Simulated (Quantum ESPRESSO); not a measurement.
# The (001) face of SnS2 (6-atom slab): surface electronic structure, part 7 of 8

Aim: the bands that angle-resolved photoemission would see on the (001) face of SnS2 (6-atom slab), and the vacuum level.

Quantum ESPRESSO 7.5; DFT, PBE, plane waves, ultrasoft GBRV pseudopotentials, scalar-relativistic (the session's first sound run).

So far. Step 2 (The crystal that the slab is cut from: self-consistent …): The run ends at a pressure of 4.26 GPa, with forces up to 0.25 eV/Å.

## 9. With spin–orbit coupling: self-consistent run

This step: DFT, PBE, plane waves, norm-conserving PseudoDojo pseudopotentials, with spin-orbit coupling (Quantum ESPRESSO 7.5).

Spin–orbit coupling splits and shifts levels of heavy atoms, so the bands are solved again with spinors.

Input file scf.in:

```
&control
  calculation = 'scf'
  prefix = 'pes'
  outdir = './tmp'
  pseudo_dir = './pp'
  tprnfor = .true.
/
&system
  ibrav = 0
  nat = 6
  ntyp = 2
  ecutwfc = 72.0
  ecutrho = 288.0
  occupations = 'smearing'
  nbnd = 70
  smearing = 'fd'
  degauss = 0.00147
  noncolin = .true.
  lspinorb = .true.
/
&electrons
  conv_thr = 3.6e-08
  mixing_beta = 0.3
  electron_maxstep = 120
  mixing_mode = 'local-TF'
/
ATOMIC_SPECIES
S 32.0600 S.upf
Sn 118.7100 Sn.upf
CELL_PARAMETERS angstrom
 3.638999790 0.000000000 0.000000000
 -1.819499890 3.151464790 0.000000000
 0.000000000 0.000000000 21.801997360
ATOMIC_POSITIONS crystal
S 0.666666670 0.333333330 0.705063290
Sn 0.000000000 0.000000000 0.636264570
S 0.333333330 0.666666670 0.567287400
S 0.666666670 0.333333330 0.432712600
Sn 0.000000000 0.000000000 0.363735430
S 0.333333330 0.666666670 0.294936710
K_POINTS automatic
12 12 1 0 0 0
```

Command:

```console
$ OMP_NUM_THREADS=1 mpirun -n 4 pw.x -nk 4 -in scf.in > scf.out
```

What it wrote:

```text
[banner, memory and clock lines left out]
Program PWSCF v.7.5 starts

          URL

     Message from routine setup:
     using ibrav=0 with symmetry is DISCOURAGED, use correct ibrav instead

     G-vector sticks info

     bravais-lattice index     =            0
     lattice parameter (alat)  =       6.8767  a.u.
     unit-cell volume          =    1687.2808 (a.u.)^3
     number of atoms/cell      =            6
     number of atomic types    =            2
     number of electrons       =        52.00
     number of Kohn-Sham states=           70
     kinetic-energy cutoff     =      72.0000  Ry
     charge density cutoff     =     288.0000  Ry
     scf convergence threshold =      3.6E-08
     mixing beta               =       0.3000
     number of iterations used =            8  local-TF  mixing
     Exchange-correlation= PBE
                           (   1   4   3   4   0   0   0)
     Non magnetic calculation with spin-orbit

     celldm(1)=   6.876713  celldm(2)=   0.000000  celldm(3)=   0.000000
     celldm(4)=   0.000000  celldm(5)=   0.000000  celldm(6)=   0.000000

     crystal axes: (cart. coord. in units of alat)
               a(1) = (   1.000000   0.000000   0.000000 )
               a(2) = (  -0.500000   0.866025   0.000000 )
               a(3) = (   0.000000   0.000000   5.991206 )

     reciprocal axes: (cart. coord. in units 2 pi/alat)
               b(1) = (  1.000000  0.577351 -0.000000 )
               b(2) = (  0.000000  1.154701  0.000000 )
               b(3) = (  0.000000 -0.000000  0.166911 )

     PseudoPot. # 1 for S  read from file:
     ./pp/S.upf
     Pseudo is Norm-conserving + core correction, Zval =  6.0
     Generated using ONCVPSP code by D. R. Hamann
     Using radial grid of 1146 points, 10 beta functions with:
                l(1) =   0
                l(2) =   0
                l(3) =   1
                l(4) =   1
                l(5) =   1
                l(6) =   1
                l(7) =   2
                l(8) =   2
                l(9) =   2
               l(10) =   2

     PseudoPot. # 2 for Sn read from file:
     ./pp/Sn.upf
     Pseudo is Norm-conserving + core correction, Zval = 14.0
     Generated using ONCVPSP code by D. R. Hamann
     Using radial grid of 1668 points, 10 beta functions with:
                l(1) =   0
                l(2) =   0
                l(3) =   1
                l(4) =   1
                l(5) =   1
                l(6) =   1
                l(7) =   2
                l(8) =   2
                l(9) =   2
               l(10) =   2

     atomic species   valence    mass     pseudopotential
     S                 6.00    32.06000     S ( 1.00)
     Sn               14.00   118.71000     Sn( 1.00)

     12 Sym. Ops., with inversion, found

   Cartesian axes

     site n.     atom                  positions (alat units)
         1        S      tau(   1) = (   0.5000000   0.2886750   4.2241794  )
         2        Sn     tau(   2) = (   0.0000000   0.0000000   3.8119921  )
         3        S      tau(   3) = (  -0.0000000   0.5773500   3.3987357  )
         4        S      tau(   4) = (   0.5000000   0.2886750   2.5924703  )
         5        Sn     tau(   5) = (   0.0000000   0.0000000   2.1792139  )
         6        S      tau(   6) = (  -0.0000000   0.5773500   1.7670266  )

     number of k points=    19  Fermi-Dirac smearing, width (Ry)=  0.0015
                       cart. coord. in units 2pi/alat
        k(    1) = (   0.0000000   0.0000000   0.0000000), wk =   0.0069444
        k(    2) = (   0.0000000   0.0962251   0.0000000), wk =   0.0416667
        k(    3) = (   0.0000000   0.1924502   0.0000000), wk =   0.0416667
        k(    4) = (   0.0000000   0.2886753   0.0000000), wk =   0.0416667
        k(    5) = (   0.0000000   0.3849004   0.0000000), wk =   0.0416667
        k(    6) = (   0.0000000   0.4811254   0.0000000), wk =   0.0416667
        k(    7) = (   0.0000000  -0.5773505   0.0000000), wk =   0.0208333
        k(    8) = (   0.0833333   0.1443376   0.0000000), wk =   0.0416667
        k(    9) = (   0.0833333   0.2405627   0.0000000), wk =   0.0833333
        k(   10) = (   0.0833333   0.3367878   0.0000000), wk =   0.0833333
        k(   11) = (   0.0833333   0.4330129   0.0000000), wk =   0.0833333
        k(   12) = (   0.0833333   0.5292380   0.0000000), wk =   0.0833333
        k(   13) = (   0.1666667   0.2886753   0.0000000), wk =   0.0416667
        k(   14) = (   0.1666667   0.3849004   0.0000000), wk =   0.0833333
        k(   15) = (   0.1666667   0.4811254   0.0000000), wk =   0.0833333
        k(   16) = (   0.1666667   0.5773505   0.0000000), wk =   0.0416667
        k(   17) = (   0.2500000   0.4330129   0.0000000), wk =   0.0416667
        k(   18) = (   0.2500000   0.5292380   0.0000000), wk =   0.0833333
        k(   19) = (   0.3333333   0.5773505   0.0000000), wk =   0.0138889

     Dense  grid:   139213 G-vectors     FFT dimensions: (  40,  40, 225)

     Initial potential from superposition of free atoms

     starting charge      51.9967, renormalised to      52.0000

     negative rho (up, down):  2.029E-05 0.000E+00
     Starting wfcs are   68 randomized atomic wfcs +    2 random wfcs

     per-process dynamical memory:   432.4 Mb

     Self-consistent Calculation

     iteration #  1     ecut=    72.00 Ry     beta= 0.30
     Davidson diagonalization with overlap
     ethr =  1.00E-02,  avg # of iterations =  5.2

     Threshold (ethr) on eigenvalues was too large:
     Diagonalizing with lowered threshold

     Davidson diagonalization with overlap
     ethr =  5.08E-04,  avg # of iterations =  2.0

     total energy              =    -403.56149301 Ry
     estimated scf accuracy    <       0.25993111 Ry

     iteration #  2     ecut=    72.00 Ry     beta= 0.30
     Davidson diagonalization with overlap
     ethr =  5.00E-04,  avg # of iterations =  1.0

     total energy              =    -403.50025744 Ry
     estimated scf accuracy    <       0.14706934 Ry

     iteration #  3     ecut=    72.00 Ry     beta= 0.30
     Davidson diagonalization with overlap
     ethr =  2.83E-04,  avg # of iterations =  2.6

     total energy              =    -403.52366943 Ry
     estimated scf accuracy    <       0.00382801 Ry

     iteration #  4     ecut=    72.00 Ry     beta= 0.30
     Davidson diagonalization with overlap
     c_bands:  2 eigenvalues not converged
     ethr =  7.36E-06,  avg # of iterations = 11.0

     total energy              =    -403.52352910 Ry
     estimated scf accuracy    <       0.00131902 Ry

     iteration #  5     ecut=    72.00 Ry     beta= 0.30
     Davidson diagonalization with overlap
     ethr =  2.54E-06,  avg # of iterations =  2.2

     total energy              =    -403.52371404 Ry
     estimated scf accuracy    <       0.00006223 Ry

     iteration #  6     ecut=    72.00 Ry     beta= 0.30
     Davidson diagonalization with overlap
     ethr =  1.20E-07,  avg # of iterations =  2.4

     total energy              =    -403.52373019 Ry
     estimated scf accuracy    <       0.00003045 Ry

     iteration #  7     ecut=    72.00 Ry     beta= 0.30
     Davidson diagonalization with overlap
     ethr =  5.86E-08,  avg # of iterations =  1.9

     total energy              =    -403.52373835 Ry
     estimated scf accuracy    <       0.00000846 Ry

     iteration #  8     ecut=    72.00 Ry     beta= 0.30
     Davidson diagonalization with overlap
     ethr =  1.63E-08,  avg # of iterations =  4.2

     negative rho (up, down):  8.096E-06 0.000E+00

     total energy              =    -403.52374036 Ry
     estimated scf accuracy    <       0.00001160 Ry

     iteration #  9     ecut=    72.00 Ry     beta= 0.30
     Davidson diagonalization with overlap
     ethr =  1.63E-08,  avg # of iterations =  4.5

     negative rho (up, down):  2.609E-05 0.000E+00

     total energy              =    -403.52374128 Ry
     estimated scf accuracy    <       0.00000127 Ry

     iteration # 10     ecut=    72.00 Ry     beta= 0.30
     Davidson diagonalization with overlap
     ethr =  2.45E-09,  avg # of iterations =  2.1

     negative rho (up, down):  7.031E-06 0.000E+00

     total energy              =    -403.52374095 Ry
     estimated scf accuracy    <       0.00000093 Ry

     iteration # 11     ecut=    72.00 Ry     beta= 0.30
     Davidson diagonalization with overlap
     ethr =  1.78E-09,  avg # of iterations =  2.0

     End of self-consistent calculation

          k = 0.0000 0.0000 0.0000 ( 17475 PWs)   bands (ev):

   -20.9216 -20.9216 -20.9216 -20.9216 -20.8860 -20.8860 -20.8860 -20.8860
   -19.9049 -19.9049 -19.9049 -19.9049 -19.8538 -19.8538 -19.8538 -19.8538
   -19.8501 -19.8501 -19.8501 -19.8501 -13.0595 -13.0595 -12.9696 -12.9696
   -11.3964 -11.3964 -11.2100 -11.2100  -4.8594  -4.8594  -4.3284  -4.3284
    -0.9406  -0.9406  -0.0821  -0.0821  -0.0421  -0.0421   0.0761   0.0761
     0.0898   0.0898   0.1400   0.1400   0.3557   0.3557   0.4037   0.4037
     0.4249   0.4249   0.4725   0.4725   2.7704   2.7704   3.3989   3.3989
     4.3813   4.3813   4.3940   4.3940   5.7453   5.7453   5.8640   5.8640
     6.1277   6.1277   6.2560   6.2560   6.7256   6.7257

          k = 0.0000 0.0962 0.0000 ( 17424 PWs)   bands (ev):

   -20.9208 -20.9208 -20.9208 -20.9208 -20.8865 -20.8865 -20.8864 -20.8864
   -19.9036 -19.9036 -19.9035 -19.9035 -19.8561 -19.8561 -19.8561 -19.8561
   -19.8490 -19.8490 -19.8489 -19.8489 -12.9817 -12.9817 -12.8923 -12.8923
   -11.3365 -11.3365 -11.1533 -11.1533  -4.8467  -4.8467  -4.3591  -4.3591
    -0.9627  -0.9627  -0.5764  -0.5764  -0.4889  -0.4889  -0.2148  -0.2148
    -0.1485  -0.1485  -0.0312  -0.0312   0.1258   0.1258   0.2142   0.2142
     0.4384   0.4384   0.5183   0.5183   3.1372   3.1372   3.5343   3.5343
     4.7603   4.7603   4.8004   4.8004   5.7882   5.7882   5.8363   5.8363
     6.2053   6.2053   6.2984   6.2984   6.8672   6.8672

          k = 0.0000 0.1925 0.0000 ( 17422 PWs)   bands (ev):

[...]
6.5289   6.5289   6.6735   6.6735   7.1919   7.1919

          k = 0.0000 0.2887 0.0000 ( 17414 PWs)   bands (ev):

[...]
6.8900   6.8900   7.0412   7.0412   7.6386   7.6386

          k = 0.0000 0.3849 0.0000 ( 17434 PWs)   bands (ev):

[...]
6.9433   6.9433   7.1904   7.1904   7.3202   7.3202

          k = 0.0000 0.4811 0.0000 ( 17436 PWs)   bands (ev):

[...]
6.8602   6.8602   7.0205   7.0205   7.2582   7.2582

          k = 0.0000-0.5774 0.0000 ( 17362 PWs)   bands (ev):

[...]
6.7746   6.7746   6.8663   6.8663   7.2628   7.2628

          k = 0.0833 0.1443 0.0000 ( 17431 PWs)   bands (ev):

[...]
6.5005   6.5005   6.5635   6.5635   7.0878   7.0878

          k = 0.0833 0.2406 0.0000 ( 17416 PWs)   bands (ev):

[...]
6.7674   6.7674   6.9223   6.9223   7.5481   7.5481

          k = 0.0833 0.3368 0.0000 ( 17393 PWs)   bands (ev):

[...]
6.8699   6.8699   7.1689   7.1689   7.5046   7.5046

          k = 0.0833 0.4330 0.0000 ( 17418 PWs)   bands (ev):

[...]
6.8903   6.8903   7.1125   7.1125   7.3522   7.3523

          k = 0.0833 0.5292 0.0000 ( 17422 PWs)   bands (ev):

[...]
6.8935   6.8935   6.9288   6.9288   7.2053   7.2053

          k = 0.1667 0.2887 0.0000 ( 17427 PWs)   bands (ev):

[...]
6.8866   6.8866   7.1832   7.1832   7.8419   7.8420

          k = 0.1667 0.3849 0.0000 ( 17412 PWs)   bands (ev):

[...]
7.0918   7.0918   7.3828   7.3828   7.6349   7.6349

          k = 0.1667 0.4811 0.0000 ( 17412 PWs)   bands (ev):

[...]
7.0603   7.0603   7.3189   7.3189   7.5733   7.5733

          k = 0.1667 0.5774 0.0000 ( 17410 PWs)   bands (ev):

[...]
7.0153   7.0153   7.3022   7.3022   7.4601   7.4601

          k = 0.2500 0.4330 0.0000 ( 17385 PWs)   bands (ev):

[...]
7.4887   7.4887   7.6217   7.6217   8.2737   8.2738

          k = 0.2500 0.5292 0.0000 ( 17349 PWs)   bands (ev):

[...]
7.6176   7.6176   7.8543   7.8543   8.1723   8.1724

          k = 0.3333 0.5774 0.0000 ( 17379 PWs)   bands (ev):

   -20.9085 -20.9085 -20.9083 -20.9083 -20.8963 -20.8963 -20.8962 -20.8962
   -19.8918 -19.8918 -19.8916 -19.8916 -19.8842 -19.8842 -19.8839 -19.8839
   -19.8277 -19.8277 -19.8277 -19.8277 -10.6640 -10.6640 -10.6468 -10.6468
   -10.6456 -10.6456 -10.6282 -10.6282  -6.4232  -6.4232  -6.3837  -6.3837
    -3.3168  -3.3168  -3.2282  -3.2282  -3.0612  -3.0612  -2.9633  -2.9633
    -2.8182  -2.8182  -2.6281  -2.6281  -0.5348  -0.5348  -0.5289  -0.5289
    -0.0104  -0.0104   0.0013   0.0013   2.7835   2.7835   3.2936   3.2936
     6.0164   6.0164   6.2204   6.2204   6.7767   6.7767   6.9847   6.9847
     7.8007   7.8007   8.1684   8.1684   8.8325   8.8325

     the Fermi energy is     1.4940 ev

!    total energy              =    -403.52374113 Ry
     estimated scf accuracy    <       0.00000003 Ry
     smearing contrib. (-TS)   =      -0.00000000 Ry
     internal energy E=F+TS    =    -403.52374113 Ry

     The total energy is F=E-TS. E is the sum of the following terms:
     one-electron contribution =   -1553.86141478 Ry
     hartree contribution      =     794.34125135 Ry
     xc contribution           =    -113.64678463 Ry
     ewald contribution        =     469.64320693 Ry

     convergence has been achieved in  11 iterations

     Forces acting on atoms (cartesian axes, Ry/au):

     atom    1 type  1   force =     0.00000000    0.00000000    0.00141731
     atom    2 type  2   force =    -0.00000000   -0.00000000    0.00006182
     atom    3 type  1   force =     0.00000000   -0.00000000    0.00435228
     atom    4 type  1   force =     0.00000000   -0.00000000   -0.00435228
     atom    5 type  2   force =    -0.00000000    0.00000000   -0.00006182
     atom    6 type  1   force =     0.00000000   -0.00000000   -0.00141731

     Total force =     0.006474     Total SCF correction =     0.000194

     XML data file, charge density, pseudopotentials, collected wavefunctions

                                        0.00s GPU  (     299 calls)
```

Wall time 3.3 min (4 MPI ranks of Intel Xeon 6975P-C (Granite Rapids), shared host); 13 min of CPU time.

Numbers from this step:

- free energy: -5490.2202 eV
- Fermi energy: 1.494 eV

## 10. With spin–orbit coupling: planar potential

pp.x writes the bare plus Hartree potential and average.x takes its planar mean, whose flat part in the vacuum is the vacuum level.

Input file pp.in:

```
&inputpp
  prefix = 'pes'
  outdir = './tmp'
  filplot = 'v.dat'
  plot_num = 11
/
```

Input file average.in:

```
1
v.dat
1.0
400
3
3.779
```

Command:

```console
$ OMP_NUM_THREADS=1 pp.x -in pp.in > pp.out
$ OMP_NUM_THREADS=1 average.x < average.in > average.out
```

What it wrote:

```text
[banner, memory and clock lines left out]
Program POST-PROC v.7.5 starts

          URL

     ./tmp/pes.save/

     IMPORTANT: XC functional enforced from input :
     Exchange-correlation= PBE
                           (   1   4   3   4   0   0   0)
     Any further DFT definition will be discarded
     Please, verify this is what you really want

     G-vector sticks info

     Calling punch_plot, plot_num =  11
     Writing data to file  v.dat
     Message from routine chdens:
     namelist plot not found or invalid, exiting
```

Wall time 2.5 s (1 MPI rank).

This step gave:

```yaml
ionisation_potential_upper_face: 6.651 eV
upper_vacuum_level_less_the_lowest_empty_level_kohn_sham_affinity: 5.212 eV
ionisation_potential_lower_face: 6.651 eV
```

From the valence-band maximum. The planar mean, electrostatic potential by z:

z (Å), planar mean, electrostatic potential (eV) and a bar from the least value:
```
      0.0        6.7 ##############################
      0.5        6.7 ##############################
      1.0        6.7 ##############################
      1.5        6.7 ##############################
      2.0        6.7 ##############################
      2.5        6.7 ##############################
      3.0        6.6 ##############################
      3.5        6.6 ##############################
      4.0        6.6 ##############################
      4.5        6.6 ##############################
      5.0        6.2 #############################
      5.5        4.5 ###########################
      6.0       -2.5 ################
      6.5       -8.8 ######
      7.0       -4.4 #############
      7.5       -8.4 ######
      8.0      -12.4 
      8.5       -6.4 ##########
      9.0       -5.5 ###########
      9.5       -8.4 ######
     10.0        0.1 ####################
     10.5        5.1 ############################
     11.0        5.8 #############################
     11.5        4.0 ##########################
     12.0       -3.8 ##############
     12.5       -8.6 ######
     13.0       -4.1 #############
     13.5       -9.3 #####
     14.0      -12.1 
     14.5       -5.6 ###########
     15.0       -6.2 ##########
     15.5       -7.9 #######
     16.0        1.2 #####################
     16.5        5.5 ############################
     17.0        6.4 ##############################
     17.5        6.6 ##############################
     18.0        6.6 ##############################
     18.5        6.6 ##############################
     19.0        6.7 ##############################
     19.5        6.7 ##############################
     20.0        6.7 ##############################
     20.5        6.7 ##############################
     21.0        6.7 ##############################
     21.5        6.7 ##############################
```

(Part 7 of 8 ends here.)

[Logs are printed without paths, hosts, clocks, repeated set-up lines and the standing remarks that a program may print on its own settings, such as how far it seeks lower states.]

[Hosts, paths, dates, database ids (printed as entryN), source tags and the programs' standing remarks are cut or masked in the printed files.]

[Maps of the electrostatic potential energy from the unnamed code leave out the sawtooth potential of an applied field or a dipole correction, so their vacuum need not be flat; work functions include it.]
